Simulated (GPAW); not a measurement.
## A GW run on CdS (Greenockite) in GPAW, with inputs changed

A base run on CdS (Greenockite), then changed inputs.

Calculated with GPAW 26.7.0; PBE and many-body steps on it, plane waves.

Most raw output is cut from this account.

The database entry behind the starting cell differs from later determinations by our own check (about 0.35 % long), so it need not match the best structure at ambient conditions.

### 1. The structure

Symmetry: P6_3mc, No. 186, hexagonal system. Conventional cell: a = 4.150 Å, b = 4.150 Å, c = 6.737 Å, α = 90.00°, β = 90.00°, γ = 120.00°. Cd has 4 S at 2.53 to 2.54 Å nearest. Nearest to S lie 4 Cd at 2.53 to 2.54 Å. Farther neighbours and most contacts between anions are not listed.

Structure file:

```
Cd S
1.0
     4.15000    0.00000    0.00000
    -2.07500    3.59401    0.00000
     0.00000    0.00000    6.73700
Cd S
2 2
Direct
  0.33333 0.66667 0.00000
  0.66667 0.33333 0.50000
  0.33333 0.66667 0.37500
  0.66667 0.33333 0.87500
```

The cell and positions come from the Crystallography Open Database and are kept as given unless a step says otherwise.

### 2. Base

This step: GPAW 26.7.0; G0W0 on PBE, plane waves, PAW.

Now the one-shot GW correction: screening in the RPA, then the self-energy of the levels asked for.

run.py

```python
import json
import numpy as np
from gpaw.mpi import world
from gpaw.response.g0w0 import G0W0

gw = G0W0('full.gpw',
    filename='gw',
    kpts=[0],
    bands=(16, 20),
    ecut=60,
    nbands=106,
    integrate_gamma='WS',
    ppa=True)
gw.calculate()
res = {mode: {k: v for k, v in r.items() if k != 'sigma_eskwn'}
       for mode, r in gw.all_results.items()}

if world.rank == 0:
    with open('result.json', 'w') as f:
        json.dump(res, f, default=lambda x: x.tolist())
```

Started as:

```sh
$ mpirun -n 8 gpaw python run.py
```

It took 19 s on 8 MPI ranks of Intel Xeon 6975P-C (Granite Rapids), shared host; peak memory 2.5 GiB.

This step gave:

```
G0W0 gap on the points computed              : 2.039 eV
least direct G0W0 gap on the computed points : 2.039 eV
Z at the valence top                         : 0.7865
Z at the conduction bottom                   : 0.8152
starting gap on the mesh                     : 1.178 eV
k of the valence top                         : 0, 0, 0
k of the conduction bottom                   : 0, 0, 0
```

The gap on the mesh goes from 1.18 eV to 2.04 eV, a correction of +0.86 eV.

### 3. Fewer bands

Changes to run.py since step 2:

```diff
@@ -9,4 +9,4 @@
     bands=(16, 20),
-    ecut=60,
-    nbands=106,
+    ecut=80,
+    nbands=28,
     integrate_gamma='WS',
```

Started as:

```sh
$ mpirun -n 8 gpaw python run.py
```

Run time: 13 s. Hardware: 8 MPI ranks; peak memory 2.8 GiB; 93 s of CPU time.

This step gave:

| Property | Result |
| --- | --- |
| G0W0 gap on the points computed | 2.338 eV |
| least direct G0W0 gap on the computed points | 2.338 eV |
| Z at the valence top | 0.7808 |
| Z at the conduction bottom | 0.8181 |
| starting gap on the mesh | 1.178 eV |
| k of the valence top | 0, 0, 0 |
| k of the conduction bottom | 0, 0, 0 |

### 4. Point outside the list

Changes to run.py since step 3:

```diff
@@ -7,6 +7,6 @@
     filename='gw',
-    kpts=[0],
+    kpts=[15],
     bands=(16, 20),
     ecut=80,
-    nbands=28,
+    nbands=163,
     integrate_gamma='WS',
```

Started as:

```sh
$ mpirun -n 8 gpaw python run.py
```

Elapsed: 13 s, on 8 MPI ranks; peak memory 1.2 GiB.

The run stopped with an error after 13 s.

The program's words: IndexError: index 15 is out of bounds for axis 0 with size 10

The fault put into this input: point outside the list.

### 5. The runs together

Times are wall times on 8 MPI ranks of Intel Xeon 6975P-C (Granite Rapids), shared host, good to a factor of about two.

```tsv
run	mesh	bands	screening cutoff (eV)	DFT gap (eV)	gap on the mesh (eV)	direct (eV)	time
base	3×3×4	106	60	1.178	2.039	2.039	19 s
fewer bands	3×3×4	28	80	1.178	2.338	2.338	13 s
```

### 6. What came out

```
base         : 2.039 eV
fewer bands  : 2.338 eV
known limits : not at the basis limit; no spin-orbit coupling; coarse k mesh
```

**Reading.** Fewer bands: +0.298 eV against base (keys changed: ecut_chi and nbands; the shift is their joint effect). Bands and cutoff are finite, so the gap is not at the basis limit. The miss can reach some tenths of an eV and take either sign; the mesh is an error of its own. These stock PAW sets were not made for GW. In the G0W0 runs levels were corrected at 1 k point alone, so a gap called «on the mesh» is the least over those, and an edge elsewhere would be missed. The 3×3×4 mesh is coarse for this cell, which bears on the long-range parts of exchange and screening. The many-body steps are scalar-relativistic: spin-orbit coupling is not in them.

[Paths, hosts, dates, memory and timing lines, banners, echoed tables and standing remarks are left out of the program output.]

[Logs are printed without paths, hosts, clocks, repeated set-up lines and the standing remarks that a program may print on its own settings, such as how far it seeks lower states.]

[Runs of the session that timed out or met a known fault of the program may be left out.]

[Hosts, paths, dates, database ids (printed as entryN), source tags and the programs' standing remarks are cut or masked in the printed files.]
